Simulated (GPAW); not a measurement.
# Angle-resolved view of bilayer GeS, part 2 of 2

Aim: the bands that angle-resolved photoemission would see on bilayer GeS, and the vacuum level.

GPAW 26.7.0; DFT, PBEsol, PAW datasets of GPAW, plane waves, scalar-relativistic.

So far, gap on the k-mesh (eV): step 3 (relaxing the atoms) 1.37.

## Step 4: Layer-resolved bands, DOS and potential

The main run: bands along the zone's path, each state's share in the top and middle regions, the DOS and the planar potential.

Contents of run.py:

```python
import json
import numpy as np
from ase import Atoms
from ase.parallel import paropen
from gpaw import GPAW, PW, FermiDirac, Mixer, MixerDif, setup_paths

setup_paths.insert(0, '.')
atoms = Atoms(['Ge', 'S', 'S', 'Ge', 'Ge', 'S', 'S', 'Ge'],
              cell=[[3.646, 0.0, 0.0], [0.0, 4.299, 0.0], [0.0, 0.0, 22.92154]],
              scaled_positions=[[0.75, 0.880993, 0.667161], [0.25, 0.501855, 0.657043], [0.75, 0.000462, 0.564689], [0.25, 0.377455, 0.553409], [0.75, 0.622545, 0.446591], [0.25, 0.999538, 0.435311], [0.75, 0.498145, 0.342957], [0.25, 0.119007, 0.332839]],
              pbc=(True, True, True))
params = dict(mode=PW(420),
              xc='PBEsol',
              kpts={'size': (8, 6, 1), 'gamma': True},
              occupations=FermiDirac(0.02),
              nbands=-11,
              maxiter=200,
              txt='gs.txt',
              mixer=Mixer(0.05, 8, 80))
atoms.calc = calc = GPAW(**params)
atoms.get_potential_energy()
ef = calc.get_fermi_level()
nk, ns = len(calc.get_ibz_k_points()), calc.get_number_of_spins()
out = dict(free=atoms.get_potential_energy(force_consistent=True), ef=ef, nel=calc.get_number_of_electrons(), cell=atoms.cell[:], frac=atoms.get_scaled_positions(wrap=False),
           eig=[[calc.get_eigenvalues(k, s) for k in range(nk)] for s in range(ns)], forces=atoms.get_forces(apply_constraint=False))
out['v'] = calc.get_electrostatic_potential().mean(axis=(0, 1))
out['site_potential'] = calc.get_atomic_electrostatic_potentials()
dos = calc.dos(shift_fermi_level=False)
e = ef + np.arange(-30, 12, 0.05)
out['e'], out['dos'] = e - ef, dos.raw_dos(e, width=0.12)
kpts = [[0.5, 0.0, 0.0], [0.458333, 0.0, 0.0], [0.416667, 0.0, 0.0], [0.375, 0.0, 0.0], ..., [0.5, 0.041667, 0.0]]  # list cut here
bands = calc.fixed_density(kpts=kpts, symmetry='off', txt='bands.txt', convergence={'bands': -2})
out['band_e'] = [[bands.get_eigenvalues(k, s) for k in range(len(kpts))] for s in range(ns)]
bands.write('bands.gpw', mode='all')
with paropen('out.json', 'w') as f:
    json.dump(out, f, default=lambda a: a.tolist())
```

Started as:

```sh
$ gpaw-setup -f PBEsol Ge > setup.log
$ gpaw-setup -f PBEsol S > setup.log
$ OMP_NUM_THREADS=1 mpirun -n 4 gpaw python run.py > run.log
```

It took 2.2 min on 4 MPI ranks of Intel Xeon Platinum 8488C (Sapphire Rapids), shared host; 8.7 min of CPU time.

Numbers from this step:

| Item | Value |
| --- | --- |
| free energy | -39.20 eV |
| Fermi energy | 0.4683 eV |
| gap on the k-mesh | 1.386 eV |
| ionisation potential, upper face | 4.938 eV |
| upper vacuum level less the lowest empty level (Kohn–Sham affinity) | 3.603 eV |
| ionisation potential, lower face | 4.938 eV |
| gap on the path | 1.335 eV |

A(k,E), total over k along the path and E. Zero: valence-band maximum.

Values in eV⁻¹, 12 rows by 16 columns, each cell a mean:
```
2.72 2.85 2.97 3.48 3.21 3.86 3.03 3.24 3.32 2.74 2.01 2.75 3.05 2.51 2.12 2.73
3.72 2.80 1.93 1.23 1.46 1.79 2.89 3.03 3.16 1.74 0.67 0.34 0.36 1.38 2.44 3.31
2.25 1.66 0.87 0.97 1.01 0.82 0.81 1.13 0.79 0.29 0.17 0.14 0.15 0.24 1.33 2.35
0.39 0.43 0.57 0.80 0.76 0.51 0.83 1.11 0.86 0.37 0.19 0.15 0.15 0.19 0.30 0.39
1.09 2.03 1.98 1.58 1.62 2.11 2.41 2.52 3.20 2.56 0.97 0.51 0.51 0.77 1.14 0.99
3.33 2.26 1.89 2.21 2.59 2.96 2.43 1.95 1.14 1.76 2.51 2.80 2.86 2.61 2.83 3.40
3.42 2.79 2.38 2.20 1.94 1.92 3.36 4.56 3.96 2.14 2.01 1.10 1.02 1.41 2.32 3.18
3.18 2.85 2.67 2.85 3.09 3.63 2.71 1.81 2.76 2.82 2.45 1.63 1.52 2.74 2.91 3.38
1.66 2.30 2.47 2.28 2.02 1.06 0.94 0.98 1.00 2.58 1.81 3.16 3.49 3.14 3.10 1.74
0.22 0.58 1.36 2.55 2.30 1.12 0.47 0.18 0.17 0.75 2.68 3.11 3.05 1.98 0.52 0.22
0.09 0.33 1.51 0.74 0.89 1.36 0.38 0.11 0.10 0.17 0.45 0.52 0.40 0.24 0.13 0.09
0.07 1.18 0.47 0.14 0.14 0.62 1.15 0.47 0.26 0.36 0.30 0.13 0.12 0.09 0.07 0.05
```
Columns: k along the path (Å⁻¹) from 0 to 3.18 (not evenly spaced); rows upwards: E (eV) from -7.09 to 3.48.

A(k,E), top over k along the path and E. Zero: valence-band maximum.

Ten even steps from '_' (0.02 eV⁻¹) to '@' (2.31 eV⁻¹), each cell a mean:
```
::==--++++****====++++======**##++==--::--++##**==++--====::
++++++==----==++**####++==++======++------::..::------::==++
++++++--::....::::::::======++++++==::..__________----==--++
##++------::........::----------::__________________--==**##
------::......::......__........______________________::----
____________________________________________________________
________________________..........__________________________
______..::::::::::::::::--========::________________________
..::--==--::::::::::--==----==++++**--....________....::....
**++==--::::::..::--==--::::::....::==--------------====++**
--------::--==++++++========::::....::----======----======--
++========++++====----==**##@@@@====--::::::..::::::::--==++
****++--::::......::--++****++**++::--==::______..::====++++
++==============++**##**++--::::**==----==..__..--========++
++++++++++**++++++++==......::--==++::--======++++====++**++
::------====------::..__..........====..::++****++==++++--::
____..::....::::::........________..==++==++++++++++==..____
______....--====--::..______________..======++====::________
________..--::::--::..________________..::......____________
______..::..______..::..____________________________________
______::..__________..::..__________________________________
____::..______________......________________________________
```
Columns: k along the path (Å⁻¹) from 0 to 3.18 (not evenly spaced); rows upwards: E (eV) from -7.09 to 3.48.

A(k,E), middle over k along the path and E. Zero: valence-band maximum.

Ten even steps from '0' (0.01 eV⁻¹) to '9' (1.28 eV⁻¹), each cell a mean:
```
353556644576544665424798543563
666545666776799855443222533266
776443233235567775210000143347
964442111124545541000000014578
454311111111122210000000001344
111000000000000000000000000011
000011111101111110000000000000
001344444334444452100000000000
125543334455434577421111112221
775333222454333214656656665677
865434566655542222455676556678
545556554334568855434323333345
675332111235676653442101124556
654443344677643366554111345666
665555555542114565345445565577
234454433211232126314666556642
012322333223200002644566675100
000134786321000000265687631000
000026434410000000023321100000
000142001331000000000000000000
000320000022100000000000000000
002200000002220001110000000000
```
Columns: k along the path (Å⁻¹) from 0 to 3.18 (not evenly spaced); rows upwards: E (eV) from -7.09 to 3.48.

Peaks of A(k,E) at the labelled points: for each region the eleven nearest the zero at most, each over 6 % of that point's highest, and the highest may be left out; weight and spread sum the levels within three half widths or 0.3 eV, so near peaks share levels. Peaks of the spectral function, the first 40 of 96 rows:

```
point  weight on  E (eV)  A (1/eV)  weight near the peak  rms spread of levels (eV)
    X      total   -3.61     3.981                     4                      0.218
    X      total   -3.21     4.245                     4                      0.218
    X      total   -2.59     4.304                     4                      0.223
    X      total   -2.15     4.212                     4                      0.223
    X      total   -1.31     4.697                     4                      0.142
    X      total   -1.11     4.617                     4                      0.142
    X      total    1.75     5.728                     4                      0.091
    X      total    2.39     4.403                     6                      0.405
    X      total    2.79       4.1                     4                      0.217
    X        top   -3.61     1.494                 1.498                      0.218
    X        top   -3.21     1.589                 1.498                      0.218
    X        top   -2.59     1.618                 1.576                      0.223
    X        top   -2.15     1.694                 1.576                      0.223
    X        top   -1.09     1.843                 1.402                      0.134
    X        top    1.75     2.151                 1.504                      0.091
    X        top    2.39     1.572                 2.234                      0.411
    X        top    2.79     1.531                 1.452                      0.216
    X     middle   -3.61     0.994                 1.003                      0.218
    X     middle   -3.21     1.067                 1.003                      0.218
    X     middle   -2.59     1.069                 0.847                      0.218
    X     middle   -2.17     0.824                 0.847                      0.218
    X     middle   -1.35     1.835                 1.197                      0.091
    X     middle    1.71     1.437                 0.992                      0.091
    X     middle    2.39     1.259                 1.532                      0.384
    X     middle    2.79     1.039                 1.097                      0.215
    Γ      total   -4.25     2.351                     2                      0.263
    Γ      total   -3.69     2.827                     4                      0.376
    Γ      total   -3.33     4.296                     4                      0.241
    Γ      total   -1.91     4.001                     4                      0.195
    Γ      total   -1.57     4.106                     4                      0.195
    Γ      total   -0.51     2.071                     2                      0.257
    Γ      total   -0.01     1.997                     2                      0.257
    Γ      total    1.53     1.861                     1                          0
    Γ      total    2.77      3.88                     3                      0.134
    Γ      total    3.51     3.262                     3                      0.286
    Γ        top   -4.25     0.864                 0.772                      0.263
    Γ        top   -3.69     1.121                 1.549                       0.37
    Γ        top   -3.33     1.686                 1.606                      0.245
    Γ        top   -1.91     1.559                 1.529                      0.195
    Γ        top   -1.57     1.538                 1.529                      0.195
```

The planar mean, electrostatic potential oscillates, so the rows of the table below give means over windows of 1 Å about each position, cut where the curve ends. Its maxima inside the range that stand out by 2 % of the span (Å: eV): 8.9: 1.72, 11.5: 2.73, 14.0: 1.72. Its minima: 7.8: -19.3, 10.0: -18.9, 12.9: -18.9, 15.1: -19.3.

From the valence-band maximum. The planar mean, electrostatic potential by z; means over each step:

```
z (Å)  planar mean, electrostatic potential (eV)
    0                                       4.94
    1                                       4.94
    2                                       4.94
    3                                       4.94
    4                                       4.94
    5                                       4.91
    6                                       4.45
    7                                      -2.79
    8                                      -12.6
    9                                     0.0703
   10                                      -14.0
   11                                     -0.978
   12                                      -2.05
   13                                      -13.4
   14                                      0.181
   15                                      -13.5
   16                                      -1.48
   17                                       4.55
   18                                       4.92
   19                                       4.94
   20                                       4.94
   21                                       4.94
   22                                       4.94
```

The DOS has structure finer than the step of the table below, so its rows give means over 0.5 eV, whole bins alone (the curve runs from -15.7 to 3.26 eV). Peaks (eV: height): -12.44: 7.69, -7.84: 6.38, -3.74: 7.29, -2.64: 6.66, -2.14: 7.20, -1.14: 6.09, 2.66: 7.37.

DOS against E, zero at the valence-band maximum; means over each step:

E (eV), DOS (states/eV/cell) and a bar:
```
    -15.0       0.00 
    -14.5       0.56 ###
    -14.0       2.01 #########
    -13.5       2.38 ###########
    -13.0       3.71 #################
    -12.5       6.59 ##############################
    -12.0       0.75 ###
    -11.5       0.00 
    -11.0       0.00 
    -10.5       0.00 
    -10.0       0.00 
     -9.5       0.00 
     -9.0       0.23 #
     -8.5       3.29 ###############
     -8.0       4.49 ####################
     -7.5       3.81 #################
     -7.0       1.30 ######
     -6.5       1.27 ######
     -6.0       0.88 ####
     -5.5       0.76 ###
     -5.0       2.54 ############
     -4.5       3.89 ##################
     -4.0       4.75 ######################
     -3.5       5.41 #########################
     -3.0       4.87 ######################
     -2.5       5.80 ##########################
     -2.0       5.36 ########################
     -1.5       4.03 ##################
     -1.0       5.45 #########################
     -0.5       4.65 #####################
      0.0       1.22 ######
      0.5       0.00 
      1.0       0.01 
      1.5       1.72 ########
      2.0       3.76 #################
      2.5       5.57 #########################
      3.0       5.16 ########################
```

Electrostatic potential energy averaged over the atom's compensation charge by atom:

```
atom  electrostatic potential energy averaged over the atom's compensation charge (eV)
 Ge1                                                                              -114
  S2                                                                              -187
  S3                                                                              -187
 Ge4                                                                              -114
 Ge5                                                                              -114
  S6                                                                              -187
  S7                                                                              -187
 Ge8                                                                              -114
```

States with weight above 0.08 nearest the zero at X of the zone, within the window kept, -7.4 to 3.6 eV (levels that the program groups as degenerate share a row):

| E (eV) | weight, total | weight, top | weight, middle |
| --- | --- | --- | --- |
| -3.64 | 2.00 | 0.75 | 0.50 |
| -3.20 | 2.00 | 0.75 | 0.51 |
| -2.60 | 2.00 | 0.74 | 0.52 |
| -2.15 | 2.00 | 0.83 | 0.33 |
| -1.36 | 2.00 | 0.47 | 1.06 |
| -1.07 | 2.00 | 0.93 | 0.14 |
| 1.64 | 2.00 | 0.72 | 0.56 |
| 1.82 | 2.00 | 0.78 | 0.43 |
| 2.38 | 2.00 | 0.70 | 0.61 |
| 2.81 | 2.00 | 0.75 | 0.49 |

States with weight above 0.08 nearest the zero at Γ of the zone, within the window kept, -7.4 to 3.6 eV (levels that the program groups as degenerate share a row):

```
E (eV)  weight, total  weight, top  weight, middle
 -1.98           1.00         0.39            0.23
 -1.90           1.00         0.40            0.19
 -1.56           1.00         0.38            0.24
 -1.54           1.00         0.36            0.28
 -0.51           1.00         0.34            0.32
  0.00           1.00         0.31            0.38
  1.51           1.00         0.41            0.19
  2.54           1.00         0.34            0.32
  2.73           1.00         0.38            0.23
  2.87           1.00         0.42            0.15
```

States with weight above 0.08 nearest the zero at Y of the zone, within the window kept, -7.4 to 3.6 eV (levels that the program groups as degenerate share a row):

```csv
E (eV),"weight, total","weight, top","weight, middle"
-2.14,1.00,0.41,0.17
-2.11,1.00,0.49,0.01
-2.10,1.00,0.50,0.01
-2.08,1.00,0.31,0.38
-2.02,1.00,0.34,0.33
-0.76,1.00,0.36,0.29
-0.50,1.00,0.39,0.22
-0.39,1.00,0.43,0.14
-0.03,1.00,0.37,0.25
1.69,1.00,0.28,0.44
```

States with weight above 0.08 nearest the zero at S of the zone, within the window kept, -7.4 to 3.6 eV (levels that the program groups as degenerate share a row):

```
E (eV)  weight, total  weight, top  weight, middle
 -5.01           2.00         0.66            0.69
 -4.63           2.00         0.75            0.49
 -4.01           2.00         0.79            0.42
 -3.72           2.00         0.80            0.40
 -1.69           2.00         0.70            0.60
 -1.22           2.00         0.68            0.64
  3.30           2.00         0.79            0.41
  3.35           2.00         0.68            0.63
```

The largest force component on a free atom is 0.020 eV/Å, so the atoms are at rest for these settings too.

## Step 5: Outcome

| Item | Value |
| --- | --- |
| ionisation potential | 4.94 eV |
| electron affinity (Kohn–Sham) | 3.60 eV |

The valence top of bilayer GeS lies 4.94 eV below the vacuum and the lowest empty level 3.60 eV. The gap on the path is indirect, from a point between Γ and Y to a point between X and Γ. The scalar-relativistic gap is 0.29 eV wider than in the crystal as given, the usual direction, since the bands that disperse along the stacking narrow in few sheets; relaxation of the sheet may add to it. The in-plane lattice is the parent's, not this functional's own, and band edges are sensitive to such strain. Where the k-mesh misses a band edge that the path finds, ionisation potential and affinity are moved to the path's edges (step: bands). The affinity uses the Kohn–Sham gap, which is too small, so the true affinity is lower and the true ionisation potential usually higher.

[Logs are printed without paths, hosts, clocks, repeated set-up lines and the standing remarks that a program may print on its own settings, such as how far it seeks lower states.]

[Hosts, paths, dates, database ids (printed as entryN), source tags and the programs' standing remarks are cut or masked in the printed files.]

[Maps of the electrostatic potential energy from the unnamed code leave out the sawtooth potential of an applied field or a dipole correction, so their vacuum need not be flat; work functions include it.]
